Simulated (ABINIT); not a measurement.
# SrAlGeH (P3m1): a self-consistent loop beyond G0W0, cycle by cycle

How far does self-consistency move the gap of SrAlGeH (P3m1)?

Program: ABINIT 10.8.3. Level of theory: LDA and many-body steps on it, plane waves. Results are calculated unless marked as measured.

## 1. The structure

The structure is trigonal, space group P3m1 (No. 156). The conventional cell has a = 4.266 Å, b = 4.266 Å, c = 4.967 Å, α = 90.00°, β = 90.00°, γ = 120.00°. Nearest to Sr lie 3 H at 2.51 Å. Al has 1 H at 1.75 Å and 3 Ge at 2.52 Å nearest. Ge has 3 Al at 2.52 Å nearest. H has 1 Al at 1.75 Å and 3 Sr at 2.51 Å nearest. Farther neighbours are not listed.

Coordinates:

```cif
data_structure
_symmetry_space_group_name_H-M 'P3m1'
_symmetry_Int_Tables_number 156
_cell_length_a 4.2658
_cell_length_b 4.2658
_cell_length_c 4.9673
_cell_angle_alpha 90.000
_cell_angle_beta 90.000
_cell_angle_gamma 120.000
_cell_volume 78.28
loop_
_atom_site_label
_atom_site_type_symbol
_atom_site_symmetry_multiplicity
_atom_site_Wyckoff_symbol
_atom_site_fract_x
_atom_site_fract_y
_atom_site_fract_z
_atom_site_occupancy
Sr1 Sr 1 b 0.33333 0.66667 0.00460 1
Al1 Al 1 a 0.00000 0.00000 0.45805 1
Ge1 Ge 1 c 0.66667 0.33333 0.56130 1
H1 H 1 a 0.00000 0.00000 0.10525 1
```

The cell and positions are those that the Materials Project relaxed with its own functionals (PBE, PBE+U or r2SCAN), kept fixed.

## 2. Empty states on the mesh, 3×3×2 mesh, 75 bands

This step: ABINIT 10.8.3; DFT, LDA, plane waves, norm-conserving pseudopotentials.

The sums over transitions need many empty states on a uniform mesh; this step solves for them.

run.abi reads:

```
acell 3*1.0 Angstrom
rprim 
  4.265790426783 0.000000000004 0.000000000000
  -2.132895213395 3.694282876813 0.000000000000
  0.000000000000 0.000000000000 4.967268000000
ntypat 4
znucl 38 13 32 1
natom 4
typat 1 2 3 4
xred 
  0.333333333333 0.666666666667 0.004601000000
  -0.000000000000 0.000000000000 0.458049000000
  0.666666666667 0.333333333333 0.561296000000
  -0.000000000000 0.000000000000 0.105252000000
pp_dirpath "pseudos"
pseudos "Sr.upf, Al.upf, Ge.upf, H.upf"
ecut 56
ngkpt 3 3 2
nshiftk 1
shiftk 0 0 0
kptopt 1
chksymbreak 0
iscf -2
irdden 1
istwfk *1
nband 75
nbdbuf 6
tolwfr 1e-09
nstep 60
prtvol 0
indata_prefix "in"
outdata_prefix "out"
tmpdata_prefix "tmp"
```

Command:

```bash
> OMP_NUM_THREADS=1 mpirun -n 6 abinit run.abi > log
```

Numbers of over 12 decimals in the logs are rounded to 6 here.

What it wrote:

```text
.Version 10.8.3 of ABINIT. v10.8.2 released Aug 2026.

 Symmetries : space group P3 m 1 (#156); Bravais hP (primitive hexag.)
[... echo of the input left out ...]
== DATASET  1 ==================================================================
-   mpi_nproc: 6, omp_nthreads: 1 (-1 if OMP is not activated)

--- !DatasetInfo
iteration_state: {dtset: 1, }
dimensions: {natom: 4, nkpt: 6, mband: 75, nsppol: 1, nspinor: 1, nspden: 1, mpw: 10645, }
cutoff_energies: {ecut:  56.0, pawecutdg:  -1.0, }
[...]
1.30835    1.30835    1.31049    1.31049    1.34325    1.36213    1.37554    1.41947
   1.41947    1.45425    1.45425    1.47275    1.47275    1.49217    1.50243    1.50243
   1.51925    1.53588    1.53600
 prteigrs : prtvol=0 or 1, do not print more k-points.

== END DATASET(S) ==============================================================
================================================================================

 -outvars: echo values of variables after computation  --------
            nband          75
             nkpt           6
          spgroup         156
 [... the other variables as echoed above ...]

 Calculation completed.
```

Wall time 29 s (6 MPI ranks of Arm Neoverse V1, shared host); peak memory 0.61 GiB; 2.9 min of CPU time.

Numbers from this step:

- gap: 1.012 eV
- k of the valence top: 0, 0, 0.5
- k of the conduction bottom: 0.3333, 0, 0
- least direct gap: 1.330 eV
- k points computed: 6
- lowest point of the top converged band, above the valence top: 34.09 eV

On this mesh the gap is 1.012 eV.

The density comes from a self-consistent run that is not shown.

## 3. Screening, 3×3×2 mesh, 69 bands, screening to 106.1 eV

The RPA dielectric matrix is built and inverted for each q.

This step: RPA screening on LDA, plane waves, norm-conserving pseudopotentials.

Changes to run.abi since step 2:

```diff
@@ -22,10 +22,11 @@
 chksymbreak 0
-iscf -2
-irdden 1
 istwfk *1
-nband 75
-nbdbuf 6
-tolwfr 1e-09
-nstep 60
-prtvol 0
+occopt 1
+irdwfk 1
+optdriver 3
+nband 69
+ecuteps 3.9
+inclvkb 2
+awtr 1
+symchi 1
 indata_prefix "in"
```

Command:

```bash
> OMP_NUM_THREADS=1 mpirun -n 8 abinit run.abi > log
```

What it wrote:

```text
.Version 10.8.3 of ABINIT. v10.8.2 released Aug 2026.

 Symmetries : space group P3 m 1 (#156); Bravais hP (primitive hexag.)
[... echo of the input left out ...]
== DATASET  1 ==================================================================
-   mpi_nproc: 8, omp_nthreads: 1 (-1 if OMP is not activated)

--- !DatasetInfo
iteration_state: {dtset: 1, }
dimensions: {natom: 4, nkpt: 6, mband: 69, nsppol: 1, nspinor: 1, nspden: 1, mpw: 10645, }
cutoff_energies: {ecut:  56.0, pawecutdg:  -1.0, }
electrons: {nelect:   3.60000000E+01, charge:   0.00000000E+00, occopt:   1.00000000E+00, tsmear:   1.00000000E-02, }

 SCREENING: Calculation of the susceptibility and dielectric matrices

 Based on a program developped by R.W. Godby, V. Olevano, G. Onida, and L. Reining.
 Incorporated in ABINIT by V. Olevano, G.-M. Rignanese, and M. Torrent.
.Using double precision arithmetic ; gwpc =  8

[... cell and pseudopotentials left out ...]
--------------------------------------------------------------------------------

 ==== K-mesh for the wavefunctions ====
 Number of points in the irreducible wedge :     6
[... list of points left out ...]
 Together with  6 symmetry operations and time-reversal symmetry
 yields    18 points in the full Brillouin Zone.

 ==== Q-mesh for the screening function ====
 Number of points in the irreducible wedge :     6
[... list of points left out ...]
 Together with  6 symmetry operations and time-reversal symmetry
 yields    18 points in the full Brillouin Zone.

 setmesh: FFT mesh size selected  =    30x   30x   40
          total number of points  =        36000

 vcoul_init : cutoff-mode = AUXILIARY_FUNCTION
 q-points for optical limit:   1
     1)      0.000010    0.000020    0.000030

- screening: taking advantage of time-reversal symmetry
- Maximum band index for partially occupied states nbvw = 18
- Remaining bands to be divided among processors   nbcw = 51
- Number of bands treated by each node ~6

 Number of electrons calculated from density =   36.0000; Expected =   36.0000
 average of density, n =  0.068149
 r_s =    1.5187
 omega_plasma =   25.1817 [eV]

 calculating chi0 at frequencies [eV] :
  1    0.000000E+00    0.000000E+00
  2    0.000000E+00    2.518169E+01

--------------------------------------------------------------------------------
  q-point number  1        q = ( 0.000000, 0.000000, 0.000000) [r.l.u.]
--------------------------------------------------------------------------------
[... chi0 elements left out ...]
 For q-point:  0.000010 0.000020 0.000030
  dielectric constant =  26.0016
  dielectric constant without local fields =  29.3316

  Average fulfillment of the sum rule on Im[epsilon] for q-point    1 :     38.96  [%]
[... wings left out ...]
  q-point number  2        q = ( 0.333333, 0.000000, 0.000000) [r.l.u.]
--------------------------------------------------------------------------------
[... chi0 elements left out ...]
  Average fulfillment of the sum rule on Im[epsilon] for q-point    2 :     44.54  [%]

 [... 4 further q-points ...]
```

Elapsed: 14 s, on 8 MPI ranks; peak memory 1.6 GiB; 1.8 min of CPU time.

This step gave:

```yaml
eps_infinity_with_local_fields_on_this_mesh_along_the_program_s_q_direction: 26.00
the_same_without_local_fields: 29.33
plasma_frequency: 25.18 eV
plane_waves_in_the_screening_matrix: 213
```

Local fields lower ε∞ by 11 %. On a Γ-centred mesh this coarse the value itself is usually too large, while a short band sum pulls it down.

## 4. G0W0

The self-energy is evaluated for the states that the input lists, and the levels follow from it, in one-shot runs by the linearised quasiparticle equation.

This step: G0W0 on LDA, plane waves, norm-conserving pseudopotentials.

Changes to run.abi since step 3:

```diff
@@ -25,8 +25,19 @@
 irdwfk 1
-optdriver 3
+optdriver 4
 nband 69
+gwcalctyp 0
+ecutsigx 56
+symsigma 1
+nkptgw 3
+kptgw 
+  0.0000000000 0.0000000000 0.5000000000
+  0.3333333333 0.0000000000 0.0000000000
+  0.0000000000 0.0000000000 0.0000000000
+bdgw 
+  16 21
+  17 20
+  17 21
 ecuteps 3.9
-inclvkb 2
-awtr 1
-symchi 1
+irdscr 1
+ppmodel 1
 indata_prefix "in"
```

What it wrote:

```text
.Version 10.8.3 of ABINIT. v10.8.2 released Aug 2026.

 Symmetries : space group P3 m 1 (#156); Bravais hP (primitive hexag.)
[... echo of the input left out ...]
== DATASET  1 ==================================================================
-   mpi_nproc: 8, omp_nthreads: 1 (-1 if OMP is not activated)

--- !DatasetInfo
iteration_state: {dtset: 1, }
dimensions: {natom: 4, nkpt: 6, mband: 69, nsppol: 1, nspinor: 1, nspden: 1, mpw: 10645, }
cutoff_energies: {ecut:  56.0, pawecutdg:  -1.0, }
electrons: {nelect:   3.60000000E+01, charge:   0.00000000E+00, occopt:   1.00000000E+00, tsmear:   1.00000000E-02, }

 SIGMA: Calculation of the GW corrections

 Based on a program developped by R.W. Godby, V. Olevano, G. Onida, and L. Reining.
 Incorporated in ABINIT by V. Olevano, G.-M. Rignanese, and M. Torrent.
.Using double precision arithmetic ; gwpc =  8

[... cell and pseudopotentials left out ...]
--------------------------------------------------------------------------------

 ==== K-mesh for the wavefunctions ====
 Number of points in the irreducible wedge :     6
[... list of points left out ...]
 Together with  6 symmetry operations and time-reversal symmetry
 yields    18 points in the full Brillouin Zone.

 ==== Q-mesh for screening function ====
 Number of points in the irreducible wedge :     6
[... list of points left out ...]
 Together with  6 symmetry operations and time-reversal symmetry
 yields    18 points in the full Brillouin Zone.

 vcoul_init : cutoff-mode = AUXILIARY_FUNCTION
 q-points for optical limit:   1
     1)      0.000010    0.000020    0.000030
 setmesh: FFT mesh size selected  =    48x   48x   64
          total number of points  =       147456

 Number of electrons calculated from density =   36.0000; Expected =   36.0000
 average of density, n =  0.068149
 r_s =    1.5187
 omega_plasma =   25.1817 [eV]

 === KS Band Gaps ===
  >>>> For spin  1
   Minimum direct gap =   1.3295 [eV], located at k-point      :   0.0000  0.0000  0.5000
   Fundamental gap    =   1.0121 [eV], Top of valence bands at :   0.0000  0.0000  0.5000
                                       Bottom of conduction at :   0.3333  0.0000  0.0000
 SIGMA fundamental parameters:
 PLASMON POLE MODEL  1
 number of plane-waves for SigmaX                10645
 number of plane-waves for SigmaC and W            213
 number of plane-waves for wavefunctions         10645
 number of bands                                    69
 number of independent spin polarizations            1
 number of spinorial components                      1
 number of k-points in IBZ                           6
 number of q-points in IBZ                           6
 number of symmetry operations                       6
 number of k-points in BZ                           18
 number of q-points in BZ                           18
 number of frequencies for dSigma/dE                 9
 frequency step for dSigma/dE [eV]                0.25
 number of omega for Sigma on real axis              0
 max omega for Sigma on real axis  [eV]           0.00
 zcut for avoiding poles [eV]                     0.10

 EPSILON^-1 parameters (SCR file):
 dimension of the eps^-1 matrix on file            213
 dimension of the eps^-1 matrix used               213
 number of plane-waves for wavefunctions         10645
 number of bands                                    69
 number of q-points in IBZ                           6
 number of frequencies                               2
 number of real frequencies                          1
 number of imag frequencies                          1

 matrix elements of self-energy operator (all in [eV])

 Perturbative Calculation

--- !SelfEnergy_ee
iteration_state: {dtset: 1, }
kpoint     : [   0.000,    0.000,    0.500, ]
spin       : 1
KS_gap     :    1.329
QP_gap     :    1.922
Delta_QP_KS:    0.592
data: !SigmaeeData |
     Band     E0 <VxcDFT>   SigX SigC(E0)      Z dSigC/dE  Sig(E)    E-E0       E
       16   5.809 -11.857 -13.175   1.477   0.777  -0.288 -11.734   0.123   5.932
       17   5.809 -11.857 -13.175   1.477   0.777  -0.288 -11.734   0.123   5.932
       18   5.986 -11.212 -12.341   1.247   0.779  -0.283 -11.120   0.092   6.078
       19   7.315 -11.511  -7.007  -3.626   0.780  -0.283 -10.827   0.684   8.000
       20   7.863 -10.007  -5.537  -3.714   0.787  -0.271  -9.412   0.594   8.457
       21   7.863 -10.007  -5.537  -3.714   0.787  -0.271  -9.412   0.594   8.457

--- !SelfEnergy_ee
iteration_state: {dtset: 1, }
kpoint     : [   0.333,    0.000,    0.000, ]
spin       : 1
KS_gap     :    1.920
QP_gap     :    2.253
Delta_QP_KS:    0.333
data: !SigmaeeData |
     Band     E0 <VxcDFT>   SigX SigC(E0)      Z dSigC/dE  Sig(E)    E-E0       E
[...]
--- !SelfEnergy_ee
iteration_state: {dtset: 1, }
kpoint     : [   0.000,    0.000,    0.000, ]
spin       : 1
KS_gap     :    1.820
QP_gap     :    2.271
Delta_QP_KS:    0.451
data: !SigmaeeData |
     Band     E0 <VxcDFT>   SigX SigC(E0)      Z dSigC/dE  Sig(E)    E-E0       E
[...]
19   7.216 -10.536  -6.198  -3.626   0.782  -0.279  -9.979   0.556   7.772
       20   9.115 -10.289  -5.628  -3.907   0.779  -0.284  -9.702   0.586   9.701
       21   9.115 -10.289  -5.628  -3.907   0.779  -0.284  -9.702   0.586   9.701

== END DATASET(S) ==============================================================
================================================================================

 -outvars: echo values of variables after computation  --------
           etotal      0.0000000000E+00
            nband          69
             nkpt           6
          spgroup         156
 [... the other variables as echoed above ...]

 Calculation completed.
```

The job ended after 7.6 s (8 MPI ranks; peak memory 1.3 GiB; 60 s of CPU time).

Numbers from this step:

| Quantity | Value |
| --- | --- |
| G0W0 gap on the points computed | 1.359 eV |
| starting gap on the mesh | 1.012 eV |
| k of the valence top | 0, 0, 0.5 |
| k of the conduction bottom | 0.3333, 0, 0 |
| Z at the valence top | 0.779 |
| Z at the conduction bottom | 0.786 |
| least direct G0W0 gap on the computed points | 1.922 eV |

The gap on the mesh goes from 1.01 eV to 1.36 eV, a correction of +0.35 eV.

## 5. evGW0, cycle 1

This step: evGW0 on LDA, plane waves, norm-conserving pseudopotentials.

Changes to run.abi since step 4:

```diff
@@ -27,14 +27,20 @@
 nband 69
-gwcalctyp 0
+gwcalctyp 10
 ecutsigx 56
 symsigma 1
-nkptgw 3
+nkptgw 6
 kptgw 
+  0.0000000000 0.0000000000 0.0000000000
+  0.3333333333 0.0000000000 0.0000000000
+  0.3333333333 0.3333333333 0.0000000000
   0.0000000000 0.0000000000 0.5000000000
-  0.3333333333 0.0000000000 0.0000000000
-  0.0000000000 0.0000000000 0.0000000000
+  0.3333333333 0.0000000000 0.5000000000
+  0.3333333333 0.3333333333 0.5000000000
 bdgw 
-  16 21
-  17 20
-  17 21
+  14 23
+  14 23
+  14 23
+  14 23
+  14 23
+  14 23
 ecuteps 3.9
```

What it wrote:

```text
.Version 10.8.3 of ABINIT. v10.8.2 released Aug 2026.

 Symmetries : space group P3 m 1 (#156); Bravais hP (primitive hexag.)
[... echo of the input left out ...]
== DATASET  1 ==================================================================
-   mpi_nproc: 8, omp_nthreads: 1 (-1 if OMP is not activated)

--- !DatasetInfo
iteration_state: {dtset: 1, }
dimensions: {natom: 4, nkpt: 6, mband: 69, nsppol: 1, nspinor: 1, nspden: 1, mpw: 10645, }
cutoff_energies: {ecut:  56.0, pawecutdg:  -1.0, }
electrons: {nelect:   3.60000000E+01, charge:   0.00000000E+00, occopt:   1.00000000E+00, tsmear:   1.00000000E-02, }

 SIGMA: Calculation of the GW corrections

 Based on a program developped by R.W. Godby, V. Olevano, G. Onida, and L. Reining.
 Incorporated in ABINIT by V. Olevano, G.-M. Rignanese, and M. Torrent.
.Using double precision arithmetic ; gwpc =  8

[... cell and pseudopotentials left out ...]
--------------------------------------------------------------------------------

 ==== K-mesh for the wavefunctions ====
 Number of points in the irreducible wedge :     6
[... list of points left out ...]
 Together with  6 symmetry operations and time-reversal symmetry
 yields    18 points in the full Brillouin Zone.

 ==== Q-mesh for screening function ====
 Number of points in the irreducible wedge :     6
[... list of points left out ...]
 Together with  6 symmetry operations and time-reversal symmetry
 yields    18 points in the full Brillouin Zone.

 vcoul_init : cutoff-mode = AUXILIARY_FUNCTION
 q-points for optical limit:   1
     1)      0.000010    0.000020    0.000030
 setmesh: FFT mesh size selected  =    48x   48x   64
          total number of points  =       147456

 Number of electrons calculated from density =   36.0000; Expected =   36.0000
[...]
KS_gap     :    2.769
QP_gap     :    3.224
Delta_QP_KS:    0.456
data: !SigmaeeData |
     Band     E_DFT   <VxcDFT>   E(N-1)  <Hhartree>   SigX  SigC[E(N-1)]    Z     dSigC/dE  Sig[E(N)]  DeltaE  E(N)_pert E(N)_diago
[...]
--- !SelfEnergy_ee
iteration_state: {dtset: 1, }
kpoint     : [   0.333,    0.333,    0.500, ]
spin       : 1
KS_gap     :    3.295
QP_gap     :    3.821
Delta_QP_KS:    0.526
data: !SigmaeeData |
     Band     E_DFT   <VxcDFT>   E(N-1)  <Hhartree>   SigX  SigC[E(N-1)]    Z     dSigC/dE  Sig[E(N)]  DeltaE  E(N)_pert E(N)_diago
[...]
22    10.970   -11.346    10.970    22.316    -5.719    -4.415     0.775    -0.290   -10.406     0.940    11.910    12.206
       23    11.126   -11.279    11.126    22.405    -5.894    -4.305     0.771    -0.296   -10.445     0.833    11.959    12.456

 New Fermi energy :        2.510076E-01 Ha ,    6.830265E+00 eV

 === QP Band Gaps ===
  >>>> For spin  1
   Minimum direct gap =   2.0892 [eV], located at k-point      :   0.0000  0.0000  0.5000
   Fundamental gap    =   1.4526 [eV], Top of valence bands at :   0.0000  0.0000  0.5000
                                       Bottom of conduction at :   0.3333  0.0000  0.0000

 writing QP data on file : out_QPS

 Convergence of QP corrections
 >>>>> For spin  1 <<<<<
.  kptgw no:  1; Maximum DeltaE = (  -9.971   0.001) for band index: 10
.  kptgw no:  2; Maximum DeltaE = (   0.586   0.000) for band index: 10
.  kptgw no:  3; Maximum DeltaE = (   0.106   0.000) for band index:  8
.  kptgw no:  4; Maximum DeltaE = (   0.425   0.000) for band index:  9
.  kptgw no:  5; Maximum DeltaE = (   0.594  -0.000) for band index: 10
.  kptgw no:  6; Maximum DeltaE = (   0.045   0.000) for band index:  8

== END DATASET(S) ==============================================================
================================================================================

 -outvars: echo values of variables after computation  --------
           etotal      0.0000000000E+00
            nband          69
             nkpt           6
          spgroup         156
 [... the other variables as echoed above ...]

 Calculation completed.
```

Elapsed: 20 s, on 8 MPI ranks; peak memory 2.9 GiB; 2.7 min of CPU time.

This step gave:

| Quantity | Value |
| --- | --- |
| quasiparticle gap on the mesh | 1.453 eV |
| gap of the density functional on the mesh | 1.012 eV |
| k of the valence top | 0, 0, 0.5 |
| k of the conduction bottom | 0.3333, 0, 0 |
| Z at the valence top | 0.779 |
| Z at the conduction bottom | 0.786 |
| least direct quasiparticle gap on the computed points | 2.089 eV |

Against G0W0 in ABINIT (3×3×2 mesh, 69 bands, screening to 106.1 eV, Godby-Needs plasmon pole), the gap moves by +0.094 eV. This first cycle still uses the starting levels; it takes the full correction, at all points of the mesh, and its linearised value is 1.359 eV.

## 6. evGW0, cycle 2

The corrected levels of the last cycle go back in.

Changes to run.abi since step 5:

```diff
@@ -48,2 +48,3 @@
 ppmodel 1
+irdqps 1
 indata_prefix "in"
```

What it wrote:

```text
.Version 10.8.3 of ABINIT. v10.8.2 released Aug 2026.

 Symmetries : space group P3 m 1 (#156); Bravais hP (primitive hexag.)
[... echo of the input left out ...]
== DATASET  1 ==================================================================
-   mpi_nproc: 8, omp_nthreads: 1 (-1 if OMP is not activated)

--- !DatasetInfo
iteration_state: {dtset: 1, }
dimensions: {natom: 4, nkpt: 6, mband: 69, nsppol: 1, nspinor: 1, nspden: 1, mpw: 10645, }
cutoff_energies: {ecut:  56.0, pawecutdg:  -1.0, }
[...]
.  kptgw no:  4; Maximum DeltaE = (  -0.097   0.000) for band index:  2
.  kptgw no:  5; Maximum DeltaE = (  -0.092  -0.000) for band index:  1
.  kptgw no:  6; Maximum DeltaE = (  -0.052   0.000) for band index:  1

== END DATASET(S) ==============================================================
================================================================================

 -outvars: echo values of variables after computation  --------
           etotal      0.0000000000E+00
            nband          69
             nkpt           6
          spgroup         156
 [... the other variables as echoed above ...]

 Calculation completed.
```

Run time: 20 s. Hardware: 8 MPI ranks; peak memory 2.9 GiB; 2.7 min of CPU time.

This step gave:

| Quantity | Value |
| --- | --- |
| quasiparticle gap on the mesh | 1.399 eV |
| gap of the density functional on the mesh | 1.012 eV |
| k of the valence top | 0, 0, 0.5 |
| k of the conduction bottom | 0.3333, 0, 0 |
| least direct quasiparticle gap on the computed points | 1.964 eV |

Against the cycle before, the gap moves by −0.054 eV.

(Continued in part 2 of 2.)

[Paths, hosts, dates, memory and timing lines, banners, echoed tables and standing remarks are left out of the program output.]

[Logs are printed without paths, hosts, clocks, repeated set-up lines and the standing remarks that a program may print on its own settings, such as how far it seeks lower states.]

[Runs of the session that timed out or met a known fault of the program may be left out.]

[Hosts, paths, dates, database ids (printed as entryN), source tags and the programs' standing remarks are cut or masked in the printed files.]

[G0W0 gaps are taken among the corrected bands and points alone; a level outside them can change the order at an edge.]

[Where the unnamed code stands beside ABINIT at settings called matched, ABINIT's density can come from a denser mesh and the files from another edition; pairs whose starting gaps differed by over 0.03 eV were left out, so agreement reads better than it is.]
